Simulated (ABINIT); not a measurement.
# Quasiparticle gap of GaS (P6_3/mmc) in ABINIT

Wanted: ground state, empty states, screening and self-energy for GaS (P6_3/mmc).

Main program and level: ABINIT 10.8.3; PBE and many-body steps on it, plane waves.

**Experimental background.**

- Gap 3.05 eV: direct gap; 77 K; bulk crystal (earlier work) (quoted in “Vapor-liquid-solid growth of highly-mismatched semiconductor nanowires with high-fidelity van der Waals layer stacking”, 2022, arxiv:2211.03366).

- Gap 2.58 eV: indirect gap from Tauc plot; optical absorption, Tauc plot; 300 K; bulk crystal (layered crystal grown by chemical vapour transport with I2) (“Photoelectric Properties of GaS1−xSex (0 ≤ x ≤ 1) Layered Crystals”, 2024, pmc:11054839).

- Gap 2.52 eV: optical gap from photocurrent edge; photoconductivity spectroscopy; bulk crystal (thick flake, 300-350 nm, on Au electrodes) (“Growth and Liquid-Phase Exfoliation of GaSe1−xSx Crystals”, 2022, pmc:9605154).

Most raw output is cut from this account.

**1. The starting structure**

It takes space group P6_3/mmc (No. 194, hexagonal). Conventional cell: a = 3.585 Å, b = 3.585 Å, c = 15.500 Å, α = 90.00°, β = 90.00°, γ = 120.00°. Nearest to Ga lie 3 S at 2.34 Å and 1 Ga at 2.48 Å. S has 3 Ga at 2.34 Å nearest. Farther neighbours and most contacts between anions are not listed.

Coordinates:

```cif
data_structure
_symmetry_space_group_name_H-M 'P6_3/mmc'
_symmetry_Int_Tables_number 194
_cell_length_a 3.5850
_cell_length_b 3.5850
_cell_length_c 15.5000
_cell_angle_alpha 90.000
_cell_angle_beta 90.000
_cell_angle_gamma 120.000
_cell_volume 172.52
loop_
_atom_site_label
_atom_site_type_symbol
_atom_site_symmetry_multiplicity
_atom_site_Wyckoff_symbol
_atom_site_fract_x
_atom_site_fract_y
_atom_site_fract_z
_atom_site_occupancy
Ga1 Ga 4 f 0.33333 0.66667 0.17000 1
S1 S 4 f 0.33333 0.66667 0.60000 1
```

The cell and positions come from the Crystallography Open Database and are kept as given unless a step says otherwise.

**2. Ground state**

This step: ABINIT 10.8.3; DFT, PBE with spin-orbit coupling, plane waves, norm-conserving pseudopotentials.

The ground-state density comes first.

Input file run.abi:

```
acell 3*1.0 Angstrom
rprim 
  3.585000000019 -0.000000000004 0.000000000000
  -1.792500000006 3.104701072586 0.000000000000
  0.000000000000 0.000000000000 15.500000000000
ntypat 2
znucl 31 16
natom 8
typat 1 1 1 1 2 2 2 2
xred 
  0.333333333333 0.666666666667 0.170000000000
  0.666666666667 0.333333333333 0.670000000000
  0.333333333333 0.666666666667 0.330000000000
  0.666666666667 0.333333333333 0.830000000000
  0.333333333333 0.666666666667 0.600000000000
  0.666666666667 0.333333333333 0.100000000000
  0.333333333333 0.666666666667 0.900000000000
  0.666666666667 0.333333333333 0.400000000000
pp_dirpath "pseudos"
pseudos "Ga.upf, S.upf"
ecut 45
nspinor 2
ngkpt 6 6 1
nshiftk 1
shiftk 0 0 0
kptopt 1
chksymbreak 0
nband 124
occopt 1
tolvrs 1e-08
nstep 60
prtwf 0
optforces 0
optstress 0
indata_prefix "in"
outdata_prefix "out"
tmpdata_prefix "tmp"
```

The run is started by

```sh
$ OMP_NUM_THREADS=1 mpirun -n 7 abinit run.abi > log
```

The job ended after 16 min (7 MPI ranks of Intel Xeon 6975P-C (Granite Rapids), shared host; peak memory 1.7 GiB; 1.8 h of CPU time).

This step gave:

| Property | Result |
| --- | --- |
| total energy | -28230.0461 eV |
| gap | 1.579 eV |
| k of the valence top | 0, 0, 0 |
| k of the conduction bottom | 0.5, 0, 0 |
| least direct gap | 1.642 eV |

The gap is indirect, with the least direct gap 0.06 eV higher.

**3. Empty states on the mesh, 3×3×1 mesh, 294 bands**

The sums over transitions need many empty states on a uniform mesh; this step solves for them.

Edit run.abi of step 2 so:

```diff
@@ -22,3 +22,3 @@
 nspinor 2
-ngkpt 6 6 1
+ngkpt 3 3 1
 nshiftk 1
@@ -27,9 +27,10 @@
 chksymbreak 0
-nband 124
-occopt 1
-tolvrs 1e-08
+iscf -2
+irdden 1
+istwfk *1
+nband 294
+nbdbuf 26
+tolwfr 1e-09
 nstep 60
-prtwf 0
-optforces 0
-optstress 0
+prtvol 0
 indata_prefix "in"
```

The run is started by

```sh
$ OMP_NUM_THREADS=2 mpirun -n 3 abinit run.abi > log
```

Wall time 17 min (3 MPI ranks); peak memory 0.95 GiB; 75 min of CPU time.

Numbers from this step:

```
gap                                                           : 1.642 eV
k of the valence top                                          : 0, 0, 0
k of the conduction bottom                                    : 0, 0, 0
least direct gap                                              : 1.642 eV
k points computed                                             : 3
lowest point of the top converged band, above the valence top : 28.62 eV
```

On this mesh the gap is 1.642 eV. The earlier step found 1.579 eV, so this mesh misses an edge.

**4. Screening, 3×3×1 mesh, 268 bands, screening to 95.2 eV**

The RPA dielectric matrix is built and inverted for each q.

This step: RPA screening on PBE with spin-orbit coupling, plane waves, norm-conserving pseudopotentials.

Edit run.abi of step 3 so:

```diff
@@ -27,10 +27,11 @@
 chksymbreak 0
-iscf -2
-irdden 1
 istwfk *1
-nband 294
-nbdbuf 26
-tolwfr 1e-09
-nstep 60
-prtvol 0
+occopt 1
+irdwfk 1
+optdriver 3
+nband 268
+ecuteps 3.5
+inclvkb 0
+awtr 1
+symchi 1
 indata_prefix "in"
@@ -38 +39,2 @@
 tmpdata_prefix "tmp"
+gwmem 10
```

The run is started by

```sh
$ OMP_NUM_THREADS=1 mpirun -n 8 abinit run.abi > log
```

The job ended after 4.1 min (8 MPI ranks; peak memory 2.6 GiB).

This step gave:

* ε∞ with local fields, on this mesh, along the program's q direction: 11.42
* the same without local fields: 13.21
* plasma frequency: 29.38 eV
* plane waves in the screening matrix: 355

Local fields lower ε∞ by 14 %. On a Γ-centred mesh this coarse the value itself is usually too large, while a short band sum pulls it down.

**5. Self-energy, 3×3×1 mesh, 268 bands, screening to 95.2 eV**

The self-energy is evaluated for the states that the input lists, and the levels follow from it, in one-shot runs by the linearised quasiparticle equation.

This step: G0W0 on PBE with spin-orbit coupling, plane waves, norm-conserving pseudopotentials.

Edit run.abi of step 4 so:

```diff
@@ -30,8 +30,15 @@
 irdwfk 1
-optdriver 3
+optdriver 4
 nband 268
+gwcalctyp 0
+ecutsigx 45
+symsigma 0
+nkptgw 1
+kptgw 
+  0.0000000000 0.0000000000 0.0000000000
+bdgw 
+  105 112
 ecuteps 3.5
-inclvkb 0
-awtr 1
-symchi 1
+irdscr 1
+ppmodel 1
 indata_prefix "in"
```

Elapsed: 70 s, on 8 MPI ranks; peak memory 2.6 GiB; 9.3 min of CPU time.

This step gave:

| Quantity | Value |
| --- | --- |
| G0W0 gap on the points computed | 2.746 eV |
| starting gap on the mesh | 1.642 eV |
| k of the valence top | 0, 0, 0 |
| k of the conduction bottom | 0, 0, 0 |
| Z at the valence top | 0.79 |
| Z at the conduction bottom | 0.805 |
| least direct G0W0 gap on the computed points | 2.746 eV |

The gap on the mesh goes from 1.64 eV to 2.75 eV, a correction of +1.10 eV. The start differs from the 1.58 eV found before because the two sample other k points.

Limits: finite bands, cutoff and mesh; screening head approximate; coarse k mesh. v1 is the top filled band, c1 the lowest empty one. The levels before and after the correction (eV, zero at the valence-band top of each column):

|  | conduction bottom | valence top |
| --- | --- | --- |
| Kohn-Sham | 1.64 | 0.00 |
| G0W0 | 2.75 | 0.00 |

|  | level | energy (eV) |
| --- | --- | --- |
| Kohn-Sham | Γ v4-v3 | -1.392 |
| Kohn-Sham | Γ v2-v1 | 0.000 |
| Kohn-Sham | Γ c1-c2 | 1.642 |
| Kohn-Sham | Γ c3-c4 | 2.343 |
| G0W0 | Γ v4-v3 | -1.485 |
| G0W0 | Γ v2-v1 | 0.000 |
| G0W0 | Γ c1-c2 | 2.746 |
| G0W0 | Γ c3-c4 | 3.534 |

**6. Where the time went**

Times are wall times on the hardware named with each run, good to a factor of about two.

| step | time | share | memory (GiB) |
| --- | --- | --- | --- |
| ground state | 16 min | 42 % | 1.7 |
| empty states on the mesh | 17 min | 44 % | 0.95 |
| screening | 4.1 min | 11 % | 2.6 |
| self-energy | 70 s | 3 % | 2.6 |

**7. Summary of results**

* PBE gap: 1.58 eV, indirect
* G0W0 gap on the mesh: 2.75 eV
* G0W0 gap over the zone (rigid shift): 2.68 eV
* GW settings: 3×3×1 mesh, 268 bands, screening to 95.2 eV, Godby-Needs plasmon pole
* known limits: not at the basis limit; screening head approximate; coarse k mesh

In words: G0W0 moves the gap on the mesh from 1.64 eV to 2.75 eV (+1.10 eV), with Z of 0.79 and 0.81 at the edges. The mesh misses the band edges by 0.06 eV in all; a rigid shift gives 2.68 eV for the zone. Local fields lower the RPA ε∞ on this mesh from 13.21 to 11.42; a Γ-centred mesh this coarse tends to raise both, most where the direct gap is narrow, while a short band sum lowers them. Only 1 of the mesh's irreducible points was corrected, so a valley elsewhere could overtake. Against experiment, by G0W0@PBE: the direct gap of 2.75 eV lies −0.30 eV from the measured 3.05 eV (direct, 77 K, quoted 2022); the gap of 2.68 eV lies +0.10 eV from the measured 2.58 eV (indirect, 300 K, 2024); the gap of 2.68 eV lies +0.16 eV from the measured 2.52 eV (optical, 2022). An exciton line or allowed optical edge lies below the quasiparticle gap by the binding energy; a forbidden edge can push the onset above it. The calculation has static nuclei and no excitons; a measured gap holds zero-point and thermal motion, which mostly lowers it. Bands and cutoff are finite, so the gap is not at the basis limit. The miss can reach some tenths of an eV and take either sign; the mesh is an error of its own. In the G0W0 run levels were corrected at 1 k point alone, so a gap called «on the mesh» is the least over those, and an edge elsewhere would be missed. A denser mesh or path gives a starting gap of 1.58 eV: the GW mesh misses a band edge, so its gaps are not the fundamental one. The 3×3×1 mesh is coarse for this cell, which bears on the long-range parts of exchange and screening. The long-wavelength limit of the screening leaves out the non-local commutator, which shifts ε∞.

[Paths, hosts, dates, memory and timing lines, banners, echoed tables and standing remarks are left out of the program output.]

[Logs are printed without paths, hosts, clocks, repeated set-up lines and the standing remarks that a program may print on its own settings, such as how far it seeks lower states.]

[Runs of the session that timed out or met a known fault of the program may be left out.]

[Hosts, paths, dates, database ids (printed as entryN), source tags and the programs' standing remarks are cut or masked in the printed files.]

[G0W0 gaps are taken among the corrected bands and points alone; a level outside them can change the order at an edge.]

[Where the unnamed code stands beside ABINIT at settings called matched, ABINIT's density can come from a denser mesh and the files from another edition; pairs whose starting gaps differed by over 0.03 eV were left out, so agreement reads better than it is.]
